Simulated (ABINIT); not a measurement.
## Zero-point renormalisation of the gap of BN by perturbation theory

Aim: the zero-point and thermal shift of the gap of BN in non-adiabatic Allen–Heine–Cardona theory.

Calculated with ABINIT 10.8.3; DFT LDA, scalar-relativistic, plane waves, PseudoDojo norm-conserving pseudopotentials.

This is a report of a sequence of runs, with most program output left out.

### 1. Starting point

Symmetry: P6_3mc, No. 186, hexagonal system. The conventional cell has a = 2.554 Å, b = 2.554 Å, c = 4.227 Å, α = 90.00°, β = 90.00°, γ = 120.00°. Nearest to B lie 4 N at 1.57 to 1.58 Å. Nearest to N lie 4 B at 1.57 to 1.58 Å. Farther neighbours and most contacts between anions are not listed.

### 2. Relaxation

Gaps and masses hang on the geometry, which is therefore relaxed at this level first.

Input file relax.abi:

```
# relaxation
ionmov 2
optcell 2
ecutsm 0.5
dilatmx 1.08
ntime 40
tolmxf 2.0d-06
tolvrs 1.0d-14
prtwf 0
prtden 0
chksymtnons 0

# basis, mesh and filling
ecut 42.0
ngkpt 6 6 4
nshiftk 1
shiftk 0.0 0.0 0.0
istwfk *1
occopt 1
nband 8
nstep 100
diemac 9.0
prtebands 0
prtgsr 0

# cell and atoms
acell 3*1.0 Angstrom
rprim 
    2.5539396 0.0 0.0
    -1.2769698 2.21177657 0.0
    0.0 0.0 4.226855
ntypat 2
znucl 5 7
natom 4
typat 1 1 2 2
xred 
    0.66666667 0.33333333 0.999724
    0.33333333 0.66666667 0.499724
    0.66666667 0.33333333 0.625276
    0.33333333 0.66666667 0.125276
pp_dirpath "./pseudo"
pseudos "B.upf, N.upf"
```

On the command line:

```
$ OMP_NUM_THREADS=1 mpirun -n 8 abinit relax.abi > relax.log
```

It took 23 s on 8 MPI ranks of Arm Neoverse N1, shared host; peak memory 0.08 GiB.

Relaxation path:

| step | energy less that of the first step (eV) | largest force (eV/Å) | volume (Å³) |
| --- | --- | --- | --- |
| 1 | 0.0000 | 0.0253 | 23.88 |
| 2 | -0.0349 | 0.0178 | 22.91 |
| 3 | -0.0358 | 0.0061 | 23.05 |
| 4 | -0.0358 | 0.0033 | 23.04 |
| 5 | -0.0358 | 0.0008 | 23.04 |
| 6 | -0.0358 | 0.0000 | 23.04 |
| 7 | -0.0358 | 0.0000 | 23.04 |

| conventional cell, symmetrised | before | after | change |
| --- | --- | --- | --- |
| a (Å) | 2.554 | 2.524 | -1.2 % |
| b (Å) | 2.554 | 2.524 | -1.2 % |
| c (Å) | 4.227 | 4.176 | -1.2 % |
| volume (Å³/atom) | 5.97 | 5.76 | -3.5 % |

This step gave:

```
free energy     : -730.5971 eV
volume per atom : 5.760 Å³
pressure        : 1.48e-4 GPa
```

The cell shrank by 3.5 % in volume.

### 3. Ground state

The ground state, with its potential written out for the Sternheimer part of the self-energy.

Input file gs.abi:

```
# ground state
tolvrs 1.0d-16
prtden 1
prtwf 1

# basis, mesh and filling
ecut 42.0
ngkpt 6 6 4
nshiftk 1
shiftk 0.0 0.0 0.0
istwfk *1
occopt 1
nband 8
nstep 100
diemac 9.0
prtebands 0
prtgsr 0

# cell and atoms
acell 3*1.0 Angstrom
rprim 
    2.524223123 0.0 0.0
    -1.262111561 2.186041349 0.0
    0.0 0.0 4.175708538
ntypat 2
znucl 5 7
natom 4
typat 1 1 2 2
xred 
    0.6666666667 0.3333333333 0.9997186028
    0.3333333333 0.6666666667 0.4997186028
    0.6666666667 0.3333333333 0.6252813972
    0.3333333333 0.6666666667 0.1252813972
pp_dirpath "./pseudo"
pseudos "B.upf, N.upf"

prtpot 1
```

On the command line:

```
$ OMP_NUM_THREADS=1 mpirun -n 8 abinit gs.abi > gs.log
```

Run time: 5.9 s. Hardware: 8 MPI ranks; peak memory 0.07 GiB; 46 s of CPU time.

Numbers from this step:

```yaml
pressure: -0.02343 GPa
```

The run ends at a pressure of -0.02 GPa.

### 4. Phonons and first-order potentials

Phonons and first-order potentials on the 3×3×2 mesh, with the field response for the long-range dipole terms.

Input file dfpt.abi:

```
ndtset 7

# common to the responses
getwfk_filepath "gso_WFK"
nqpt 1
kptopt 3
rfphon 1
rfatpol 1 4
rfdir 1 1 1
tolvrs 1.0d-08
prtpot 1
prtwf 0
prepgkk 0

# d/dk
qpt1 0.0 0.0 0.0
kptopt1 2
rfphon1 0
rfelfd1 2
iscf1 -3
tolvrs1 0.0
tolwfr1 1.0d-18
prtwf1 1
prtpot1 0

# zone centre: displacements and field
qpt2 0.0 0.0 0.0
kptopt2 2
rfelfd2 3
getddk2 1

# the other wavevectors
qpt3 0.3333333333 0.0 0.0
qpt4 0.3333333333 0.3333333333 0.0
qpt5 0.0 0.0 0.5
qpt6 0.3333333333 0.0 0.5
qpt7 0.3333333333 0.3333333333 0.5
getwfq_filepath3 "gso_WFK"
getwfq_filepath4 "gso_WFK"
getwfq_filepath5 "gso_WFK"
getwfq_filepath6 "gso_WFK"
getwfq_filepath7 "gso_WFK"

# basis, mesh and filling
ecut 42.0
ngkpt 6 6 4
nshiftk 1
shiftk 0.0 0.0 0.0
istwfk *1
occopt 1
nband 8
nstep 100
diemac 9.0
prtebands 0
prtgsr 0

# cell and atoms
acell 3*1.0 Angstrom
rprim 
    2.524223123 0.0 0.0
    -1.262111561 2.186041349 0.0
    0.0 0.0 4.175708538
ntypat 2
znucl 5 7
natom 4
typat 1 1 2 2
xred 
    0.6666666667 0.3333333333 0.9997186028
    0.3333333333 0.6666666667 0.4997186028
    0.6666666667 0.3333333333 0.6252813972
    0.3333333333 0.6666666667 0.1252813972
pp_dirpath "./pseudo"
pseudos "B.upf, N.upf"
```

On the command line:

```
$ OMP_NUM_THREADS=1 mpirun -n 8 abinit dfpt.abi > dfpt.log
```

Run time: 6.8 min. Hardware: 8 MPI ranks; peak memory 0.11 GiB.

ε∞:

```
4.54 0.00 0.00
0.00 4.54 0.00
0.00 0.00 4.62
```

The principal values of the ε∞ are 4.54, 4.54 and 4.62.

### 5. Bands for the sum, k-mesh 3×3×2

The sum over wavevectors needs wavefunctions at k + q, with a few empty bands.

Input file nscf3_18.abi:

```
# bands on the mesh of the sum
iscf -2
getden_filepath "gso_DEN"
tolwfr 1.0d-16
nbdbuf 4
prtwf 1

# basis, mesh and filling
ecut 42.0
ngkpt 3 3 2
nshiftk 1
shiftk 0.0 0.0 0.0
istwfk *1
occopt 1
nband 22
nstep 100
diemac 9.0
prtebands 0
prtgsr 0

# cell and atoms
acell 3*1.0 Angstrom
rprim 
    2.524223123 0.0 0.0
    -1.262111561 2.186041349 0.0
    0.0 0.0 4.175708538
ntypat 2
znucl 5 7
natom 4
typat 1 1 2 2
xred 
    0.6666666667 0.3333333333 0.9997186028
    0.3333333333 0.6666666667 0.4997186028
    0.6666666667 0.3333333333 0.6252813972
    0.3333333333 0.6666666667 0.1252813972
pp_dirpath "./pseudo"
pseudos "B.upf, N.upf"
```

On the command line:

```
$ OMP_NUM_THREADS=1 mpirun -n 8 abinit nscf3_18.abi > nscf3_18.log
```

Elapsed: 4.4 s, on 8 MPI ranks; peak memory 0.07 GiB; 34 s of CPU time.

Numbers from this step:

| Item | Value |
| --- | --- |
| gap on the mesh of this run | 4.994 eV |

### 6. Self-energy, k-mesh 3×3×2, fine mesh 3×3×2

The Fan–Migdal and Debye–Waller terms at the band edges. High empty bands enter by the Sternheimer equation, and the divergence of polar coupling at the zone centre is integrated analytically.

Input file eph_q3.abi:

```
# electron-phonon self-energy
optdriver 7
eph_task 4
getddb_filepath "merged_DDB"
getdvdb_filepath "merged_DVDB"
getwfk_filepath "nscf3_18o_WFK"
getpot_filepath "gso_POT"
ddb_ngqpt 3 3 2
eph_ngqpt_fine 3 3 2
eph_stern 1
eph_intmeth 1
zcut 0.01 eV
tmesh 0.0 100.0 9
gw_qprange 0
symsigma 1
eph_frohl_ntheta 12
nfreqsp 241
freqspmax 2.4 eV
prtphdos 0
mixprec 1
boxcutmin 1.1
tolwfr 1.0d-14

# basis, mesh and filling
ecut 42.0
ngkpt 3 3 2
nshiftk 1
shiftk 0.0 0.0 0.0
istwfk *1
occopt 1
nband 18
nstep 100
diemac 9.0
prtebands 0
prtgsr 0

# cell and atoms
acell 3*1.0 Angstrom
rprim 
    2.524223123 0.0 0.0
    -1.262111561 2.186041349 0.0
    0.0 0.0 4.175708538
ntypat 2
znucl 5 7
natom 4
typat 1 1 2 2
xred 
    0.6666666667 0.3333333333 0.9997186028
    0.3333333333 0.6666666667 0.4997186028
    0.6666666667 0.3333333333 0.6252813972
    0.3333333333 0.6666666667 0.1252813972
pp_dirpath "./pseudo"
pseudos "B.upf, N.upf"
```

Input file mrgddb.in:

```
merged_DDB
merged
6
dfpto_DS2_DDB
dfpto_DS3_DDB
dfpto_DS4_DDB
dfpto_DS5_DDB
dfpto_DS6_DDB
dfpto_DS7_DDB
```

Input file mrgdv.in:

```
merged_DVDB
merged
28
dfpto_DS2_POT1
dfpto_DS2_POT3
dfpto_DS2_POT7
dfpto_DS2_POT9
dfpto_DS3_POT1
dfpto_DS3_POT2
dfpto_DS3_POT3
dfpto_DS3_POT7
dfpto_DS3_POT8
dfpto_DS3_POT9
dfpto_DS4_POT1
dfpto_DS4_POT3
dfpto_DS4_POT7
dfpto_DS4_POT9
dfpto_DS5_POT1
dfpto_DS5_POT3
dfpto_DS5_POT7
dfpto_DS5_POT9
dfpto_DS6_POT1
dfpto_DS6_POT2
dfpto_DS6_POT3
dfpto_DS6_POT7
dfpto_DS6_POT8
dfpto_DS6_POT9
dfpto_DS7_POT1
dfpto_DS7_POT3
dfpto_DS7_POT7
dfpto_DS7_POT9
```

On the command line:

```
$ OMP_NUM_THREADS=1 mpirun -n 8 abinit eph_q3.abi > eph_q3.log
```

Wall time 8.9 s (8 MPI ranks); peak memory 0.09 GiB; 70 s of CPU time.

Bands 1 to 8 are filled; E_QP and Z are left blank where the level sits near a pole and the linearised equation fails. Self energy, by row:

| T (K) | k1 | k2 | k3 | band | E_KS (eV) | E_QP (eV) | E_QP - E_KS (eV) | Re Sigma(E_KS) (eV) | Im Sigma(E_KS) (eV) | Z | Fan-Migdal (eV) | Debye-Waller (eV) |
| --- | --- | --- | --- | --- | --- | --- | --- | --- | --- | --- | --- | --- |
| 0 | 0 | 0 | 0 | 7 | 8.502 | 8.66 | 0.159 | 0.267 | -0.001 | 0.595 | -2.06 | 2.327 |
| 0 | 0 | 0 | 0 | 8 | 8.502 | 8.66 | 0.159 | 0.267 | -0.001 | 0.595 | -2.06 | 2.327 |
| 0 | 0 | 0 | 0 | 9 | 16.91 | - | - | -0.236 | -0.003 | - | -1.581 | 1.345 |
| 0 | 0 | 0 | 0 | 10 | 16.91 | - | - | -0.236 | -0.003 | - | -1.581 | 1.345 |
| 300 | 0 | 0 | 0 | 7 | 8.502 | 8.66 | 0.158 | 0.27 | -0.001 | 0.586 | -2.304 | 2.574 |
| 300 | 0 | 0 | 0 | 8 | 8.502 | 8.66 | 0.158 | 0.27 | -0.001 | 0.586 | -2.304 | 2.574 |
| 300 | 0 | 0 | 0 | 9 | 16.91 | - | - | -0.241 | -0.003 | - | -1.707 | 1.467 |
| 300 | 0 | 0 | 0 | 10 | 16.91 | - | - | -0.241 | -0.003 | - | -1.707 | 1.467 |
| 600 | 0 | 0 | 0 | 7 | 8.502 | 8.657 | 0.156 | 0.29 | -0.001 | 0.536 | -3.235 | 3.525 |
| 600 | 0 | 0 | 0 | 8 | 8.502 | 8.657 | 0.156 | 0.29 | -0.001 | 0.536 | -3.235 | 3.525 |
| 600 | 0 | 0 | 0 | 9 | 16.91 | - | - | -0.264 | -0.004 | - | -2.224 | 1.96 |
| 600 | 0 | 0 | 0 | 10 | 16.91 | - | - | -0.264 | -0.004 | - | -2.224 | 1.96 |
| 0 | 0.3333 | 0.3333 | 0 | 7 | 2.948 | - | - | 0.316 | -0.019 | - | -1.008 | 1.324 |
| 0 | 0.3333 | 0.3333 | 0 | 8 | 2.948 | - | - | 0.316 | -0.019 | - | -1.008 | 1.324 |
| 0 | 0.3333 | 0.3333 | 0 | 9 | 13.49 | 13.31 | -0.183 | -0.348 | -0.004 | 0.524 | -0.923 | 0.575 |
| 300 | 0.3333 | 0.3333 | 0 | 7 | 2.948 | - | - | 0.319 | -0.023 | - | -1.122 | 1.441 |
| 300 | 0.3333 | 0.3333 | 0 | 8 | 2.948 | - | - | 0.319 | -0.023 | - | -1.122 | 1.441 |
| 300 | 0.3333 | 0.3333 | 0 | 9 | 13.49 | 13.31 | -0.183 | -0.351 | -0.004 | 0.52 | -0.983 | 0.631 |
| 600 | 0.3333 | 0.3333 | 0 | 7 | 2.948 | - | - | 0.324 | -0.039 | - | -1.616 | 1.939 |
| 600 | 0.3333 | 0.3333 | 0 | 8 | 2.948 | - | - | 0.324 | -0.039 | - | -1.616 | 1.939 |
| 600 | 0.3333 | 0.3333 | 0 | 9 | 13.49 | - | - | -0.378 | -0.005 | - | -1.232 | 0.854 |

Non-adiabatic Allen-Heine-Cardona theory, fixed cell. Shift of the fundamental gap, on the mass shell against temperature:

| temperature (K) | shift of the fundamental gap, on the mass shell (meV) |
| --- | --- |
| 0 | -615 |
| 100 | -615 |
| 200 | -616 |
| 300 | -621 |
| 400 | -631 |
| 500 | -648 |
| 600 | -668 |
| 700 | -693 |
| 800 | -719 |

### 7. Self-energy, k-mesh 6×6×4, fine mesh 6×6×4

A denser mesh for the sum, with the potentials interpolated from the coarse one.

eph_q6.abi, as its differences from eph_q3.abi of step 6:

```diff
@@ -5,6 +5,6 @@
 getdvdb_filepath "merged_DVDB"
-getwfk_filepath "nscf3_18o_WFK"
+getwfk_filepath "nscf6_18o_WFK"
 getpot_filepath "gso_POT"
 ddb_ngqpt 3 3 2
-eph_ngqpt_fine 3 3 2
+eph_ngqpt_fine 6 6 4
 eph_stern 1
@@ -25,3 +25,3 @@
 ecut 42.0
-ngkpt 3 3 2
+ngkpt 6 6 4
 nshiftk 1
```

On the command line:

```
$ OMP_NUM_THREADS=1 mpirun -n 8 abinit eph_q6.abi > eph_q6.log
```

It took 20 s on 8 MPI ranks; peak memory 0.09 GiB; 2.6 min of CPU time.

Bands 1 to 8 are filled; E_QP and Z are left blank where the level sits near a pole and the linearised equation fails. Self energy, by row:

| T (K) | k1 | k2 | k3 | band | E_KS (eV) | E_QP (eV) | E_QP - E_KS (eV) | Re Sigma(E_KS) (eV) | Im Sigma(E_KS) (eV) | Z | Fan-Migdal (eV) | Debye-Waller (eV) |
| --- | --- | --- | --- | --- | --- | --- | --- | --- | --- | --- | --- | --- |
| 0 | 0 | 0 | 0 | 7 | 8.502 | 8.67 | 0.168 | 0.2 | -0.001 | 0.841 | -2.224 | 2.424 |
| 0 | 0 | 0 | 0 | 8 | 8.502 | 8.67 | 0.168 | 0.2 | -0.001 | 0.841 | -2.224 | 2.424 |
| 0 | 0 | 0 | 0 | 9 | 16.91 | - | - | -0.149 | -0.103 | - | -1.541 | 1.392 |
| 0 | 0 | 0 | 0 | 10 | 16.91 | - | - | -0.149 | -0.103 | - | -1.541 | 1.392 |
| 300 | 0 | 0 | 0 | 7 | 8.502 | 8.678 | 0.176 | 0.214 | -0.001 | 0.821 | -2.548 | 2.762 |
| 300 | 0 | 0 | 0 | 8 | 8.502 | 8.678 | 0.176 | 0.214 | -0.001 | 0.821 | -2.548 | 2.762 |
| 300 | 0 | 0 | 0 | 9 | 16.91 | - | - | -0.174 | -0.159 | - | -1.732 | 1.559 |
| 300 | 0 | 0 | 0 | 10 | 16.91 | - | - | -0.174 | -0.159 | - | -1.732 | 1.559 |
| 600 | 0 | 0 | 0 | 7 | 8.502 | 8.699 | 0.198 | 0.258 | -0.002 | 0.768 | -3.616 | 3.873 |
| 600 | 0 | 0 | 0 | 8 | 8.502 | 8.699 | 0.198 | 0.258 | -0.002 | 0.768 | -3.616 | 3.873 |
| 600 | 0 | 0 | 0 | 9 | 16.91 | - | - | -0.211 | -0.339 | - | -2.341 | 2.13 |
| 600 | 0 | 0 | 0 | 10 | 16.91 | - | - | -0.211 | -0.339 | - | -2.341 | 2.13 |
| 0 | 0.3333 | 0.3333 | 0 | 7 | 2.948 | - | - | 0.287 | -0.247 | - | -1.098 | 1.386 |
| 0 | 0.3333 | 0.3333 | 0 | 8 | 2.948 | - | - | 0.287 | -0.247 | - | -1.098 | 1.386 |
| 0 | 0.3333 | 0.3333 | 0 | 9 | 13.49 | 13.27 | -0.23 | -0.269 | -0.001 | 0.855 | -0.866 | 0.596 |
| 300 | 0.3333 | 0.3333 | 0 | 7 | 2.948 | - | - | 0.273 | -0.26 | - | -1.285 | 1.558 |
| 300 | 0.3333 | 0.3333 | 0 | 8 | 2.948 | - | - | 0.273 | -0.26 | - | -1.285 | 1.558 |
| 300 | 0.3333 | 0.3333 | 0 | 9 | 13.49 | 13.26 | -0.234 | -0.275 | -0.001 | 0.852 | -0.948 | 0.673 |
| 600 | 0.3333 | 0.3333 | 0 | 7 | 2.948 | - | - | 0.256 | -0.341 | - | -1.903 | 2.159 |
| 600 | 0.3333 | 0.3333 | 0 | 8 | 2.948 | - | - | 0.256 | -0.341 | - | -1.903 | 2.159 |
| 600 | 0.3333 | 0.3333 | 0 | 9 | 13.49 | 13.24 | -0.259 | -0.313 | -0.001 | 0.827 | -1.244 | 0.932 |
| 0 | 0.1667 | 0 | 0 | 8 | 7.893 | - | - | 0.209 | -0.01 | - | -2.091 | 2.3 |
| 0 | 0.1667 | 0 | 0 | 9 | 16.28 | - | - | -0.64 | -0.027 | - | -1.594 | 0.954 |
| 300 | 0.1667 | 0 | 0 | 8 | 7.893 | - | - | 0.22 | -0.01 | - | -2.399 | 2.618 |
| 300 | 0.1667 | 0 | 0 | 9 | 16.28 | - | - | -0.74 | -0.063 | - | -1.806 | 1.066 |
| 600 | 0.1667 | 0 | 0 | 8 | 7.893 | - | - | 0.26 | -0.012 | - | -3.408 | 3.668 |
| 600 | 0.1667 | 0 | 0 | 9 | 16.28 | - | - | -0.991 | -0.215 | - | -2.447 | 1.456 |

Non-adiabatic Allen-Heine-Cardona theory, fixed cell. Shift of the fundamental gap, on the mass shell against temperature:

| temperature (K) | shift of the fundamental gap, on the mass shell (meV) |
| --- | --- |
| 0 | -469 |
| 100 | -470 |
| 200 | -477 |
| 300 | -489 |
| 400 | -510 |
| 500 | -537 |
| 600 | -571 |
| 700 | -607 |
| 800 | -646 |

On the mass shell the zero-point shift moves by +146 meV from the mesh before.

### 8. Self-energy, k-mesh 9×9×6, fine mesh 9×9×6

eph_q9.abi, as its differences from eph_q6.abi of step 7:

```diff
@@ -5,6 +5,6 @@
 getdvdb_filepath "merged_DVDB"
-getwfk_filepath "nscf6_18o_WFK"
+getwfk_filepath "nscf9_18o_WFK"
 getpot_filepath "gso_POT"
 ddb_ngqpt 3 3 2
-eph_ngqpt_fine 6 6 4
+eph_ngqpt_fine 9 9 6
 eph_stern 1
@@ -25,3 +25,3 @@
 ecut 42.0
-ngkpt 6 6 4
+ngkpt 9 9 6
 nshiftk 1
```

On the command line:

```
$ OMP_NUM_THREADS=1 mpirun -n 8 abinit eph_q9.abi > eph_q9.log
```

Wall time 36 s (8 MPI ranks); peak memory 0.1 GiB.

Bands 1 to 8 are filled; E_QP and Z are left blank where the level sits near a pole and the linearised equation fails. Self energy, by row:

| T (K) | k1 | k2 | k3 | band | E_KS (eV) | E_QP (eV) | E_QP - E_KS (eV) | Re Sigma(E_KS) (eV) | Im Sigma(E_KS) (eV) | Z | Fan-Migdal (eV) | Debye-Waller (eV) |
| --- | --- | --- | --- | --- | --- | --- | --- | --- | --- | --- | --- | --- |
| 0 | 0 | 0 | 0 | 7 | 8.502 | 8.659 | 0.157 | 0.185 | -0.002 | 0.849 | -2.259 | 2.444 |
| 0 | 0 | 0 | 0 | 8 | 8.502 | 8.659 | 0.157 | 0.185 | -0.002 | 0.849 | -2.259 | 2.444 |
| 0 | 0 | 0 | 0 | 9 | 16.91 | - | - | -0.366 | -0.487 | - | -1.768 | 1.402 |
| 0 | 0 | 0 | 0 | 10 | 16.91 | - | - | -0.366 | -0.487 | - | -1.768 | 1.402 |
| 300 | 0 | 0 | 0 | 7 | 8.502 | 8.666 | 0.165 | 0.206 | -0.002 | 0.8 | -2.622 | 2.827 |
| 300 | 0 | 0 | 0 | 8 | 8.502 | 8.666 | 0.165 | 0.206 | -0.002 | 0.8 | -2.622 | 2.827 |
| 300 | 0 | 0 | 0 | 9 | 16.91 | - | - | -0.384 | -0.539 | - | -1.975 | 1.591 |
| 300 | 0 | 0 | 0 | 10 | 16.91 | - | - | -0.384 | -0.539 | - | -1.975 | 1.591 |
| 600 | 0 | 0 | 0 | 7 | 8.502 | 8.675 | 0.173 | 0.263 | -0.006 | 0.657 | -3.739 | 4.002 |
| 600 | 0 | 0 | 0 | 8 | 8.502 | 8.675 | 0.173 | 0.263 | -0.006 | 0.657 | -3.739 | 4.002 |
| 600 | 0 | 0 | 0 | 9 | 16.91 | - | - | -0.405 | -0.748 | - | -2.598 | 2.193 |
| 600 | 0 | 0 | 0 | 10 | 16.91 | - | - | -0.405 | -0.748 | - | -2.598 | 2.193 |
| 0 | 0.3333 | 0.3333 | 0 | 7 | 2.948 | - | - | 0.192 | -0.117 | - | -1.205 | 1.397 |
| 0 | 0.3333 | 0.3333 | 0 | 8 | 2.948 | - | - | 0.192 | -0.117 | - | -1.205 | 1.397 |
| 0 | 0.3333 | 0.3333 | 0 | 9 | 13.49 | 13.27 | -0.224 | -0.247 | -0.001 | 0.904 | -0.848 | 0.601 |
| 300 | 0.3333 | 0.3333 | 0 | 7 | 2.948 | - | - | 0.195 | -0.128 | - | -1.401 | 1.596 |
| 300 | 0.3333 | 0.3333 | 0 | 8 | 2.948 | - | - | 0.195 | -0.128 | - | -1.401 | 1.596 |
| 300 | 0.3333 | 0.3333 | 0 | 9 | 13.49 | 13.27 | -0.228 | -0.253 | -0.001 | 0.901 | -0.942 | 0.688 |
| 600 | 0.3333 | 0.3333 | 0 | 7 | 2.948 | - | - | 0.219 | -0.183 | - | -2.013 | 2.232 |
| 600 | 0.3333 | 0.3333 | 0 | 8 | 2.948 | - | - | 0.219 | -0.183 | - | -2.013 | 2.232 |
| 600 | 0.3333 | 0.3333 | 0 | 9 | 13.49 | 13.24 | -0.258 | -0.293 | -0.001 | 0.881 | -1.254 | 0.96 |
| 0 | 0.1111 | 0 | 0 | 8 | 8.216 | - | - | 0.226 | -0.018 | - | -2.158 | 2.384 |
| 0 | 0.1111 | 0 | 0 | 9 | 16.55 | - | - | -0.613 | -1.102 | - | -1.733 | 1.12 |
| 300 | 0.1111 | 0 | 0 | 8 | 8.216 | - | - | 0.241 | -0.019 | - | -2.516 | 2.757 |
| 300 | 0.1111 | 0 | 0 | 9 | 16.55 | - | - | -0.685 | -1.149 | - | -1.954 | 1.269 |
| 600 | 0.1111 | 0 | 0 | 8 | 8.216 | - | - | 0.293 | -0.024 | - | -3.607 | 3.9 |
| 600 | 0.1111 | 0 | 0 | 9 | 16.55 | - | - | -0.852 | -1.393 | - | -2.598 | 1.747 |

Non-adiabatic Allen-Heine-Cardona theory, fixed cell. Shift of the fundamental gap, on the mass shell against temperature:

| temperature (K) | shift of the fundamental gap, on the mass shell (meV) |
| --- | --- |
| 0 | -432 |
| 100 | -435 |
| 200 | -443 |
| 300 | -459 |
| 400 | -484 |
| 500 | -517 |
| 600 | -556 |
| 700 | -601 |
| 800 | -648 |

On the mass shell the zero-point shift moves by +37 meV from the mesh before.

### 9. The electron–phonon self-energy, k-mesh 12×12×8, fine mesh 12×12×8

eph_q12.abi, as its differences from eph_q9.abi of step 8:

```diff
@@ -5,6 +5,6 @@
 getdvdb_filepath "merged_DVDB"
-getwfk_filepath "nscf9_18o_WFK"
+getwfk_filepath "nscf12_18o_WFK"
 getpot_filepath "gso_POT"
 ddb_ngqpt 3 3 2
-eph_ngqpt_fine 9 9 6
+eph_ngqpt_fine 12 12 8
 eph_stern 1
@@ -25,3 +25,3 @@
 ecut 42.0
-ngkpt 9 9 6
+ngkpt 12 12 8
 nshiftk 1
```

On the command line:

```
$ OMP_NUM_THREADS=1 mpirun -n 8 abinit eph_q12.abi > eph_q12.log
```

It took 65 s on 8 MPI ranks; peak memory 0.11 GiB; 8.6 min of CPU time.

Bands 1 to 8 are filled; E_QP and Z are left blank where the level sits near a pole and the linearised equation fails. Self energy, by row:

| T (K) | k1 | k2 | k3 | band | E_KS (eV) | E_QP (eV) | E_QP - E_KS (eV) | Re Sigma(E_KS) (eV) | Im Sigma(E_KS) (eV) | Z | Fan-Migdal (eV) | Debye-Waller (eV) |
| --- | --- | --- | --- | --- | --- | --- | --- | --- | --- | --- | --- | --- |
| 0 | 0 | 0 | 0 | 7 | 8.502 | 8.651 | 0.15 | 0.18 | -0.002 | 0.831 | -2.271 | 2.451 |
| 0 | 0 | 0 | 0 | 8 | 8.502 | 8.651 | 0.15 | 0.18 | -0.002 | 0.831 | -2.271 | 2.451 |
| 0 | 0 | 0 | 0 | 9 | 16.91 | - | - | 0.258 | -0.519 | - | -1.147 | 1.405 |
| 0 | 0 | 0 | 0 | 10 | 16.91 | - | - | 0.258 | -0.519 | - | -1.147 | 1.405 |
| 300 | 0 | 0 | 0 | 7 | 8.502 | 8.66 | 0.158 | 0.203 | -0.003 | 0.779 | -2.657 | 2.861 |
| 300 | 0 | 0 | 0 | 8 | 8.502 | 8.66 | 0.158 | 0.203 | -0.003 | 0.779 | -2.657 | 2.861 |
| 300 | 0 | 0 | 0 | 9 | 16.91 | - | - | 0.231 | -0.539 | - | -1.376 | 1.607 |
| 300 | 0 | 0 | 0 | 10 | 16.91 | - | - | 0.231 | -0.539 | - | -1.376 | 1.607 |
| 600 | 0 | 0 | 0 | 7 | 8.502 | - | - | 0.26 | -0.014 | - | -3.808 | 4.068 |
| 600 | 0 | 0 | 0 | 8 | 8.502 | - | - | 0.26 | -0.014 | - | -3.808 | 4.068 |
| 600 | 0 | 0 | 0 | 9 | 16.91 | - | - | 0.201 | -0.64 | - | -2.024 | 2.225 |
| 600 | 0 | 0 | 0 | 10 | 16.91 | - | - | 0.201 | -0.64 | - | -2.024 | 2.225 |
| 0 | 0.3333 | 0.3333 | 0 | 7 | 2.948 | 2.949 | 0.001 | 0.002 | -0.134 | 0.578 | -1.399 | 1.401 |
| 0 | 0.3333 | 0.3333 | 0 | 8 | 2.948 | 2.949 | 0.001 | 0.002 | -0.134 | 0.578 | -1.399 | 1.401 |
| 0 | 0.3333 | 0.3333 | 0 | 9 | 13.49 | 13.28 | -0.217 | -0.24 | -0.001 | 0.907 | -0.842 | 0.602 |
| 300 | 0.3333 | 0.3333 | 0 | 7 | 2.948 | 2.947 | -0.001 | -0.002 | -0.141 | 0.581 | -1.617 | 1.615 |
| 300 | 0.3333 | 0.3333 | 0 | 8 | 2.948 | 2.947 | -0.001 | -0.002 | -0.141 | 0.581 | -1.617 | 1.615 |
| 300 | 0.3333 | 0.3333 | 0 | 9 | 13.49 | 13.27 | -0.222 | -0.246 | -0.001 | 0.903 | -0.942 | 0.696 |
| 600 | 0.3333 | 0.3333 | 0 | 7 | 2.948 | 2.937 | -0.011 | -0.017 | -0.181 | 0.634 | -2.287 | 2.269 |
| 600 | 0.3333 | 0.3333 | 0 | 8 | 2.948 | 2.937 | -0.011 | -0.017 | -0.181 | 0.634 | -2.287 | 2.269 |
| 600 | 0.3333 | 0.3333 | 0 | 9 | 13.49 | 13.24 | -0.253 | -0.287 | -0.001 | 0.881 | -1.263 | 0.975 |
| 0 | 0.0833 | 0 | 0 | 8 | 8.339 | - | - | 0.183 | -0.067 | - | -2.234 | 2.417 |
| 0 | 0.0833 | 0 | 0 | 9 | 16.68 | - | - | -0.303 | -0.341 | - | -1.512 | 1.209 |
| 300 | 0.0833 | 0 | 0 | 8 | 8.339 | - | - | 0.2 | -0.07 | - | -2.62 | 2.82 |
| 300 | 0.0833 | 0 | 0 | 9 | 16.68 | - | - | -0.36 | -0.402 | - | -1.741 | 1.381 |
| 600 | 0.0833 | 0 | 0 | 8 | 8.339 | - | - | 0.246 | -0.081 | - | -3.762 | 4.008 |
| 600 | 0.0833 | 0 | 0 | 9 | 16.68 | - | - | -0.476 | -0.591 | - | -2.386 | 1.91 |

Non-adiabatic Allen-Heine-Cardona theory, fixed cell. Table of shift of the fundamental gap, on the mass shell by temperature:

| temperature (K) | shift of the fundamental gap, on the mass shell (meV) |
| --- | --- |
| 0 | -420 |
| 100 | -422 |
| 200 | -432 |
| 300 | -449 |
| 400 | -475 |
| 500 | -509 |
| 600 | -547 |
| 700 | -592 |
| 800 | -638 |

On the mass shell the zero-point shift moves by +12 meV from the mesh before.

(Continued in part 2 of 2.)

[Launcher and loader lines and one remark on files are left out of these logs.]

[Logs are printed without paths, hosts, clocks, repeated set-up lines and the standing remarks that a program may print on its own settings, such as how far it seeks lower states.]

[Hosts, paths, dates, database ids (printed as entryN), source tags and the programs' standing remarks are cut or masked in the printed files.]
